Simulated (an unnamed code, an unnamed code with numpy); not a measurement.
# Electron–phonon renormalisation of the gap of CaC2, part 4 of 5

How does the gap of CaC2 change when the atoms vibrate? The cell was relaxed beforehand at this level; its volume lies 3.5 % under that of the starting entry.

unnamed code; DFT PBEsol, scalar-relativistic, plane waves, PAW; PAW set soft_1.

So far, gap on the ground-state mesh (eV): step 2 (tight relaxation) 1.06; step 5 (phonons) 1.06. Also highest frequency (cm⁻¹): step 5 1870.

## 8. Displaced supercell, sign -1

The mirror configuration, which cancels the odd orders.

input.yaml reads:

```yaml
crystal:
  lattice:
    - [-5.7296001084, 5.7296001084, 9.5062994424]
    - [5.7296001084, -5.7296001084, 9.5062994424]
    - [5.7296001084, 5.7296001084, -9.5062994424]
  atoms:
    - { symbol: Ca, position: [0.0035027217, -0.0017373568, 0.0014502644] }
    - { symbol: Ca, position: [0.3299237764, 0.0001505306, -0.0060215512] }
    - { symbol: Ca, position: [0.6695645767, 0.0097154249, 0.00192126] }
    - { symbol: Ca, position: [-0.0070001272, 0.331410675, -0.003825264] }
    - { symbol: Ca, position: [0.3337192434, 0.337248373, -0.0021830222] }
    - { symbol: Ca, position: [0.6556117881, 0.3231246889, -0.0116976154] }
    - { symbol: Ca, position: [-0.0014304853, 0.6735178387, 0.0066544195] }
    - { symbol: Ca, position: [0.3323013341, 0.6645448093, -0.0018661202] }
    - { symbol: Ca, position: [0.6702738054, 0.6669995811, 0.0008320603] }
    - { symbol: Ca, position: [-0.0037463274, 0.004291537, 0.3284929317] }
    - { symbol: Ca, position: [0.3349319849, -0.0055863276, 0.3356503577] }
    - { symbol: Ca, position: [0.6707482075, -0.0044346275, 0.3326618659] }
    - { symbol: Ca, position: [0.0079441927, 0.3367616433, 0.3387582856] }
    - { symbol: Ca, position: [0.3422364609, 0.3286005347, 0.3338912146] }
    - { symbol: Ca, position: [0.6696347522, 0.3268285514, 0.3326039998] }
    - { symbol: Ca, position: [0.0008627866, 0.6714335856, 0.3346433148] }
    - { symbol: Ca, position: [0.3289421197, 0.6739579472, 0.3304967776] }
    - { symbol: Ca, position: [0.6651235606, 0.6633617499, 0.3321566385] }
    - { symbol: Ca, position: [0.0045581488, 0.0002170012, 0.6786312608] }
    - { symbol: Ca, position: [0.3354336527, 0.0030509161, 0.6661889985] }
    - { symbol: Ca, position: [0.6737234711, 0.0085829345, 0.6771014504] }
    - { symbol: Ca, position: [-0.0058429456, 0.3325463717, 0.6686641557] }
    - { symbol: Ca, position: [0.3370146534, 0.334092603, 0.6778940583] }
    - { symbol: Ca, position: [0.6744840857, 0.3306849843, 0.6672797975] }
    - { symbol: Ca, position: [-0.006205297, 0.6559592325, 0.6460399521] }
    - { symbol: Ca, position: [0.3362337073, 0.6663528231, 0.6665253074] }
    - { symbol: Ca, position: [0.6620933827, 0.6601008235, 0.6612606878] }
    - { symbol: C, position: [0.2091326791, 0.2007610537, -0.0005339518] }
    - { symbol: C, position: [0.5269703706, 0.1881525431, -0.0151392365] }
    - { symbol: C, position: [0.8766094706, 0.1976123613, 0.0041313377] }
    - { symbol: C, position: [0.2054778118, 0.5268976094, -0.0012641727] }
    - { symbol: C, position: [0.5358208764, 0.5458262405, 0.0133131504] }
    - { symbol: C, position: [0.8649922261, 0.5462356455, 0.0170419292] }
    - { symbol: C, position: [0.1926196629, 0.8461919089, -0.0296472859] }
    - { symbol: C, position: [0.5263435963, 0.8600369803, -0.0101086571] }
    - { symbol: C, position: [0.8495708987, 0.8798374795, 0.0014160598] }
    - { symbol: C, position: [0.2036713738, 0.2016605977, 0.344933643] }
    - { symbol: C, position: [0.5411653233, 0.2085137372, 0.3454820245] }
    - { symbol: C, position: [0.8589882965, 0.2022956523, 0.3333240155] }
    - { symbol: C, position: [0.2060948316, 0.5384919681, 0.3484707846] }
    - { symbol: C, position: [0.5400300594, 0.5321116128, 0.3430965646] }
    - { symbol: C, position: [0.859124741, 0.5393851599, 0.3412435793] }
    - { symbol: C, position: [0.2033986326, 0.8806485972, 0.3503093268] }
    - { symbol: C, position: [0.528198398, 0.87843851, 0.3395565557] }
    - { symbol: C, position: [0.8617453992, 0.8692308575, 0.3269906757] }
    - { symbol: C, position: [0.1958319315, 0.1890320344, 0.6491053117] }
    - { symbol: C, position: [0.5349703447, 0.1952903524, 0.6572002626] }
    - { symbol: C, position: [0.8662471268, 0.1886442166, 0.6628763603] }
    - { symbol: C, position: [0.2044476559, 0.541769528, 0.6856709484] }
    - { symbol: C, position: [0.5314553277, 0.5241854342, 0.6521090645] }
    - { symbol: C, position: [0.8704115359, 0.5316339193, 0.6672300468] }
    - { symbol: C, position: [0.2037148636, 0.8771983919, 0.6761539012] }
    - { symbol: C, position: [0.5187248575, 0.8843744068, 0.6670384037] }
    - { symbol: C, position: [0.8685970587, 0.8681210071, 0.6782860629] }
    - { symbol: C, position: [0.1389842062, 0.137586179, 0.0051621938] }
    - { symbol: C, position: [0.4688804985, 0.1394249875, 0.0068623047] }
    - { symbol: C, position: [0.7981617448, 0.141448904, -0.0079045529] }
    - { symbol: C, position: [0.1330941741, 0.4729271811, 0.007364941] }
    - { symbol: C, position: [0.4662961149, 0.4727728734, 0.0002699704] }
    - { symbol: C, position: [0.8042089194, 0.4556240776, -0.0033461053] }
    - { symbol: C, position: [0.1369034301, 0.7966441005, -0.0008468501] }
    - { symbol: C, position: [0.4652886858, 0.7942528136, -0.0051662385] }
    - { symbol: C, position: [0.7923780367, 0.7926787063, -0.0101995088] }
    - { symbol: C, position: [0.1304861572, 0.1243823595, 0.3249131154] }
    - { symbol: C, position: [0.4688888877, 0.1238728985, 0.321973872] }
    - { symbol: C, position: [0.7963634795, 0.1417714442, 0.3439145594] }
    - { symbol: C, position: [0.1458239842, 0.464343243, 0.3427278041] }
    - { symbol: C, position: [0.464533037, 0.4686370408, 0.3332891525] }
    - { symbol: C, position: [0.7873449035, 0.445271366, 0.3073577612] }
    - { symbol: C, position: [0.1337983613, 0.797998151, 0.338970212] }
    - { symbol: C, position: [0.4658981719, 0.808595035, 0.3405127175] }
    - { symbol: C, position: [0.7962430347, 0.8025189413, 0.3292294507] }
    - { symbol: C, position: [0.1323103935, 0.1401659715, 0.6732306048] }
    - { symbol: C, position: [0.4651466656, 0.1293654059, 0.6593209713] }
    - { symbol: C, position: [0.7905234848, 0.1279726051, 0.6604948283] }
    - { symbol: C, position: [0.1287413192, 0.4576957288, 0.6608911776] }
    - { symbol: C, position: [0.474610674, 0.4668974554, 0.6677362544] }
    - { symbol: C, position: [0.8021210218, 0.4754161983, 0.6766142226] }
    - { symbol: C, position: [0.124492612, 0.8037341568, 0.6554596191] }
    - { symbol: C, position: [0.4652132406, 0.8092106121, 0.6806404695] }
    - { symbol: C, position: [0.7900682736, 0.7936525606, 0.6615753359] }
kpoints:
  mp_grid: { grid: [2, 2, 2] }
hamiltonian:
  xc: pbesol
  pseudopotentials: { kind: paw, paw: { folder: soft_1 }, xc_functional: pbe }
scf:
  occupations: { method: gaussian, width: 0.01 }
  n_extra_bands: 20
output:
  forces: true
  stress: true
  eigenvalues: true
  eigenstates:
    kpoints:
      - [0.780831593, 0.780831593, 0.219168407]
      - [0.5, 0.5, 0.0]
      - [0.0, 0.0, 0.5]
```

On the command line:

```sh
dft run input.yaml --threads 4 --pin off --max-ram 10240MiB --backend cpu --events-out ev --progress --plain --runs-dir out
```

Numbers of over 12 decimals in the logs are rounded to 6 here.

The log of the run:

```text
[...]
Crystal: 81 atoms, lattice volume = 1248.303 Å³
Basis set: ecut = 420 eV, 24375 PW (Γ), exchange–correlation on 180×180×180 points (8 copies of the dense FFT grid, shifted against one another)
Bands: 263, of which v1, the nominal top of the filled ones, is band 243 counted from 1 (242 counted from 0)
Symmetry: 1 space group operations
[...]
k-points: 8
[...]
k-point 0: bands = [... 239 lower, 4.8293, 4.9122, 5.1606, 5.2083, 6.6002, 6.6682, 6.6940, 6.6954, ... 16 higher]
  k-point 1: bands = [... 239 lower, 4.9690, 5.0089, 5.0346, 5.1360, 6.2848, 7.2881, 7.4080, 7.5708, ... 16 higher]
  k-point 2: bands = [... 239 lower, 4.8434, 4.8768, 5.1007, 5.1823, 6.9473, 6.9809, 7.0730, 7.0984, ... 16 higher]
  k-point 7: bands = [... 239 lower, 4.7990, 4.8368, 4.8697, 5.2461, 7.5107, 7.5312, 7.5398, 7.5670, ... 16 higher]
[key lines of the parts left out:]
SCF converged after 12 iterations
Free energy (F): -61743.053970 eV
Fermi energy:    5.765480 eV
P = ⅓ Tr σ = -1.1397 GPa (-11.397 kbar)
```

Run time: 4.2 min. Hardware: 4 threads of Arm Neoverse V1, shared host; peak memory 7.2 GiB; 16 min of CPU time.

This step gave:

| Quantity | Value |
| --- | --- |
| free energy | -61743.0540 eV |
| pressure | -1.140 GPa |
| energy per atom | -762.2599 eV |

From the run's Fermi level; bands 1 to 243 are filled. Levels at the listed points:

```csv
k1,k2,k3,band 241 (eV),band 242 (eV),band 243 (eV),band 244 (eV),band 245 (eV),band 246 (eV)
0.7808,0.7808,0.2192,-0.8744,-0.7721,-0.5187,1.058,1.113,1.141
0.5,0.5,0,-0.7711,-0.7369,-0.6331,0.5559,1.514,1.625
0,0,0.5,-0.7566,-0.7309,-0.6295,0.5193,1.523,1.643
```

The run ends at a pressure of -1.14 GPa, with forces up to 7.3 eV/Å.

## 9. The gap's renormalisation

Each thermal configuration displaces all atoms of the supercell along all modes at once, with r.m.s. amplitudes and random signs, and is paired with its mirror image. A pair's edges are averaged and taken against the cell at rest. The pairs give the spread. Only the first pair of displaced runs is shown.

This step: DFT PBEsol, scalar-relativistic, plane waves, PAW; PAW set soft_1 (unnamed code with numpy post-processing).

Numbers from this step:

| Property | Result |
| --- | --- |
| gap at rest | 1.055 eV |
| modes left out | 4 |
| atoms | 81 |
| zero point renormalisation | 39.1 meV |
| Fröhlich term left out | -196.5 meV at 0 K: isotropic Froehlich term of the waves longer than the supercell, not in the shifts above |

Fixed cell; edges from the mean electrostatic potential; means over the degenerate sets; no Froehlich term for waves longer than the supercell. Renormalisation, by row:

```csv
T (K),pairs of lines,gap shift (meV),standard error (meV),valence edge (meV),conduction edge (meV),potential energy (meV/atom),harmonic value (meV/atom),pressure change (GPa)
0,3,39.1,10.3,29,68.1,39.75,37.32,-0.57
300,3,278.3,16.5,-45.3,233.1,98.26,56.19,-2.92
600,3,331.3,16.9,0.3,331.5,226.2,88.24,-4.48
```

Electron-phonon part at fixed cell. The gap by temperature:

```csv
temperature (K),gap (eV)
0,1.09
300,1.33
600,1.39
```

## 10. Another volume, V/V0 0.985

A slightly different volume, for the modes' and the gap's change with it.

This step: DFT PBEsol, scalar-relativistic, plane waves, PAW; PAW set soft_1 (unnamed code).

System of this step: CaC2. It takes space group I4/mmm (No. 139, tetragonal). The conventional cell has a = 3.801 Å, b = 3.801 Å, c = 6.306 Å, α = 90.00°, β = 90.00°, γ = 90.00°. Nearest to Ca lie 10 C at 2.53 to 2.76 Å. Nearest to C lie 1 C at 1.25 Å and 5 Ca at 2.53 to 2.76 Å. Farther neighbours are not listed.

input.yaml reads:

```yaml
crystal:
  lattice:
    - [-1.9002692207, 1.9002692207, 3.1528427624]
    - [1.9002692207, -1.9002692207, 3.1528427624]
    - [1.9002692207, 1.9002692207, -3.1528427624]
  atoms:
    - { symbol: Ca, position: [0.0, 0.0, 0.0] }
    - { symbol: C, position: [0.5993556963, 0.5993556963, 0.0] }
    - { symbol: C, position: [0.4006443037, 0.4006443037, 0.0] }
kpoints:
  mp_grid: { grid: [12, 12, 12] }
hamiltonian:
  xc: pbesol
  pseudopotentials: { kind: paw, paw: { folder: soft_1 }, xc_functional: pbe }
scf:
  occupations: { method: fixed }
output:
  forces: true
  stress: true
  eigenvalues: true
relax:
  adjacent_minimum: "off"
  f_tol: 0.001
  max_steps: 60
  cell: { stress_tol: 0.01, fix: [volume] }
```

The log of the run:

```text
[...]
Crystal: 3 atoms, lattice volume = 45.540 Å³
Basis set: ecut = 420 eV, 903 PW (Γ), exchange–correlation on 60×60×60 points (8 copies of the dense FFT grid, shifted against one another)
Bands: 13, of which v1, the nominal top of the filled ones, is band 9 counted from 1 (8 counted from 0)
Symmetry: 16 space group operations
[...]
k-points: 163 of 1728
[...]
--- Relaxed structure (4 steps of the walk, 4 accepted, 1 SCFs on fresh bases) ---
[...]
cell:  # Å, volume = 45.5400 Å³
    - [-1.898137, 1.898137, 3.159931]
    - [1.898137, -1.898137, 3.159931]
    - [1.898137, 1.898137, -3.159931]
  atoms:
    - { symbol: Ca, position: [0, 0, 0] }
    - { symbol: C, position: [0.599585, 0.599585, 0] }
    - { symbol: C, position: [0.400415, 0.400415, 0] }
[key lines of the parts left out:]
SCF converged after 6 iterations
Free energy (F): -2286.896203 eV
Fermi energy:    5.365127 eV
P = ⅓ Tr σ = 0.9142 GPa (9.142 kbar)
```

It took 8.7 s on 4 threads; peak memory 0.4 GiB.

Step by step:

```csv
step,energy less that of the first step (eV),largest force component (eV/Å),pressure (GPa),volume (Å³)
1,0.0000,0.4267,1.56,45.54
2,-0.0013,0.0737,0.99,45.54
3,-0.0014,0.0019,0.91,45.54
4,-0.0014,0.0003,0.91,45.54
5*,-0.0014,0.0004,0.91,45.54
```

Relaxation steps marked * repeat the geometry before them on a plane-wave basis chosen anew for their cell, so energy and pressure can jump there.

Forces are held to the 16 operations that the run works with; a distortion that breaks them can't arise in this run.

```csv
"conventional cell, symmetrised",before,after,change
a (Å),3.801,3.796,-0.1 %
b (Å),3.801,3.796,-0.1 %
c (Å),6.306,6.320,+0.2 %
volume (Å³/atom),15.18,15.18,-0.0 %
```

Final coordinates:

```cif
data_structure
_symmetry_space_group_name_H-M 'P 1'
_symmetry_Int_Tables_number 1
_cell_length_a 4.1462
_cell_length_b 4.1462
_cell_length_c 4.1462
_cell_angle_alpha 125.509
_cell_angle_beta 125.509
_cell_angle_gamma 80.696
_cell_volume 45.54
loop_
_atom_site_label
_atom_site_type_symbol
_atom_site_fract_x
_atom_site_fract_y
_atom_site_fract_z
_atom_site_occupancy
Ca1 Ca 0.00000 0.00000 0.00000 1
C2 C 0.59959 0.59959 0.00000 1
C3 C 0.40041 0.40041 0.00000 1
```

This step gave:

```yaml
free_energy: -2286.8962 eV
pressure: 0.9142 GPa
energy_per_atom: -762.2987 eV
volume_per_atom: 15.18 Å³/atom
gap_on_the_ground_state_mesh: 0.9892 eV
direct_gap_on_the_ground_state_mesh: 2.128 eV
```

The relaxation ends with a largest force component of 3.7e-4 eV/Å.

## 11. Band edges at this volume, V/V0 0.985

input.yaml reads:

```yaml
crystal:
  lattice:
    - [-1.8981367413, 1.8981367413, 3.159930923]
    - [1.8981367413, -1.8981367413, 3.159930923]
    - [1.8981367413, 1.8981367413, -3.159930923]
  atoms:
    - { symbol: Ca, position: [0.0, 0.0, 0.0] }
    - { symbol: C, position: [0.5995850329, 0.5995850329, 0.0] }
    - { symbol: C, position: [0.4004149671, 0.4004149671, 0.0] }
kpoints:
  mp_grid: { grid: [12, 12, 12] }
hamiltonian:
  xc: pbesol
  pseudopotentials: { kind: paw, paw: { folder: soft_1 }, xc_functional: pbe }
scf:
  occupations: { method: gaussian, width: 0.01 }
  n_extra_bands: 9
output:
  eigenvalues: true
  eigenstates:
    kpoints: [[-0.406389469, -0.406389469, 0.406389469], [0.5, 0.5, 0.0]]
checkpoint:
  read: start.run
  write: ck
  compress: false
  write_wavefunctions: false
  write_every: 100000
```

The log of the run:

```text
[...]
Crystal: 3 atoms, lattice volume = 45.540 Å³
Basis set: ecut = 420 eV, 887 PW (Γ)
Bands: 18, of which v1, the nominal top of the filled ones, is band 9 counted from 1 (8 counted from 0)
Symmetry: 16 space group operations
[...]
k-points: 163 of 1728
[...]
SCF iter   7: F=-2286.896209 eV  HF=-2286.896209 eV  |F-HF|=0.00e0  |Δ(HF+E_count)|=  4.55e-13  Δρ=3.03e-8  dr2=2.16e-13  ethr=1.00e-12  ⟨swp⟩=1.0  Hψ=6523  notcnv=0
SCF 1 converged in 7 iterations: F = -2286.896209 eV  dr2 = 2.16e-13
[...]
SCF converged after 7 iterations
Free energy (F): -2286.896209 eV
[...]
Internal energy: -2286.896209 eV  (E = F + TS)
E sigma→0 (E₀):  -2286.896209 eV
Fermi energy:    5.859722 eV
[...]
--- Band table (eV; the first three rows and the last of 163) ---
  k-point 0: bands = [... 5 lower, 2.5097, 3.1446, 4.3996, 4.3996, 8.4238, 8.4238, 9.6920, 10.7177, ... 5 higher]
  k-point 1: bands = [... 5 lower, 2.4779, 3.0449, 4.2353, 4.3246, 8.2235, 8.7302, 9.9435, 10.9404, ... 5 higher]
  k-point 2: bands = [... 5 lower, 2.3571, 2.8179, 4.0142, 4.1530, 7.7463, 9.5565, 10.6055, 11.2429, ... 5 higher]
  k-point 162: bands = [... 5 lower, 0.6849, 3.7257, 3.7257, 5.3541, 8.4926, 11.5326, 11.8439, 12.1535, ... 5 higher]
```

Elapsed: 2.3 s, on 4 threads; peak memory 0.39 GiB.

From the run's Fermi level; bands 1 to 9 are filled. Levels at the listed points:

```csv
k1,k2,k3,band 7 (eV),band 8 (eV),band 9 (eV),band 10 (eV),band 11 (eV),band 12 (eV)
-0.4064,-0.4064,0.4064,-2.098,-2.098,-0.4944,2.712,5.692,5.889
0.5,0.5,0,-3.329,-2.102,-1.633,0.4946,5.295,6.22
```

At this level the gap is 0.99 eV on the k-mesh of the self-consistent run, which can miss the band edges.

## 12. Phonons, V/V0 0.985

input.yaml, the sections that differ from step 11:

```yaml
scf:
  occupations: { method: fixed }
output:
  eigenvalues: true
phonons:
  method: dfpt
  qmesh: [3, 3, 3]
  temperatures: { t_max: 1000, t_step: 50 }
  qpath:
    path:
      - [[0.0, 0.0, 0.0], [0.0, 0.0, 0.5], [0.25, 0.25, 0.25], [0.0, 0.5, 0.0], [0.0, 0.0, 0.0], [0.5, 0.5, -0.5], [0.34020691, 0.65979309, -0.34020691]]
      - [[-0.34020691, 0.34020691, 0.34020691], [0.0, 0.0, 0.0]]
      - [[0.0, 0.0, 0.5], [-0.18041383, 0.18041383, 0.5]]
      - [[0.5, 0.5, -0.18041383], [0.5, 0.5, -0.5]]
    npoints: 10
# crystal, kpoints, hamiltonian: as in step 11
# checkpoint: removed
```

The log of the run:

```text
[...]
Crystal: 3 atoms, lattice volume = 45.540 Å³
Basis set: ecut = 420 eV, 887 PW (Γ), exchange–correlation on 60×60×60 points (8 copies of the dense FFT grid, shifted against one another)
Bands: 13, of which v1, the nominal top of the filled ones, is band 9 counted from 1 (8 counted from 0)
Symmetry: 16 space group operations
k-points: 163 of 1728
[...]
ω (cm⁻¹)  modes    IR ((D/Å)²/amu)
[...]
optical modes at Γ + LO–TO along q̂ = [0.0000, 0.0000, 1.0000]:
      ω (cm⁻¹)  modes    IR ((D/Å)²/amu)
        242.17      2            17.3252
        309.29      2             0.0000
        402.41      1             6.2565
       1864.19      1             0.0000
--- Phonons (arbitrary-q DFPT): 6 irreducible q on the 3×3×3 mesh ---
[...]
interpolated dispersion: 95 rows × 9 modes
[...]
[key lines of the parts left out:]
SCF converged after 9 iterations
Free energy (F): -2286.896203 eV
Fermi energy:    5.365127 eV
```

The job ended after 5.8 min (4 threads; peak memory 2.7 GiB; 23 min of CPU time).

## 13. Another volume, V/V0 1.015

A slightly different volume, for the modes' and the gap's change with it.

The cell differs from the one that the last finished run ended in (a 4.146 → 4.184 Å, b 4.146 → 4.184 Å, c 4.146 → 4.184 Å).

input.yaml, the sections that differ from step 12:

```yaml
crystal:
  lattice:
    - [-1.9193686836, 1.9193686836, 3.1845317477]
    - [1.9193686836, -1.9193686836, 3.1845317477]
    - [1.9193686836, 1.9193686836, -3.1845317477]
  atoms:
    - { symbol: Ca, position: [0.0, 0.0, 0.0] }
    - { symbol: C, position: [0.5993556963, 0.5993556963, 0.0] }
    - { symbol: C, position: [0.4006443037, 0.4006443037, 0.0] }
output:
  forces: true
  stress: true
  eigenvalues: true
relax:
  adjacent_minimum: "off"
  f_tol: 0.001
  max_steps: 60
  cell: { stress_tol: 0.01, fix: [volume] }
# kpoints, hamiltonian, scf: as in step 12
# phonons: removed
```

The log of the run:

```text
[...]
Crystal: 3 atoms, lattice volume = 46.927 Å³
Basis set: ecut = 420 eV, 903 PW (Γ), exchange–correlation on 60×60×60 points (8 copies of the dense FFT grid, shifted against one another)
Bands: 13, of which v1, the nominal top of the filled ones, is band 9 counted from 1 (8 counted from 0)
Symmetry: 16 space group operations
[...]
k-points: 163 of 1728
[...]
--- Relaxed structure (4 steps of the walk, 4 accepted, 1 SCFs on fresh bases) ---
[...]
cell:  # Å, volume = 46.9270 Å³
    - [-1.921570, 1.921570, 3.177240]
    - [1.921570, -1.921570, 3.177240]
    - [1.921570, 1.921570, -3.177240]
  atoms:
    - { symbol: Ca, position: [0, 0, 0] }
    - { symbol: C, position: [0.599137, 0.599137, 0] }
    - { symbol: C, position: [0.400863, 0.400863, 0] }
[key lines of the parts left out:]
SCF converged after 6 iterations
Free energy (F): -2286.896310 eV
Fermi energy:    5.055554 eV
P = ⅓ Tr σ = -0.8454 GPa (-8.454 kbar)
```

Wall time 8.6 s (4 threads); peak memory 0.4 GiB; 32 s of CPU time.

(Continued in part 5 of 5.)

[Launcher and loader lines and one remark on files are left out of these logs.]

[Logs are printed without paths, hosts, clocks, repeated set-up lines and the standing remarks that a program may print on its own settings, such as how far it seeks lower states.]

[Hosts, paths, dates, database ids (printed as entryN), source tags and the programs' standing remarks are cut or masked in the printed files.]
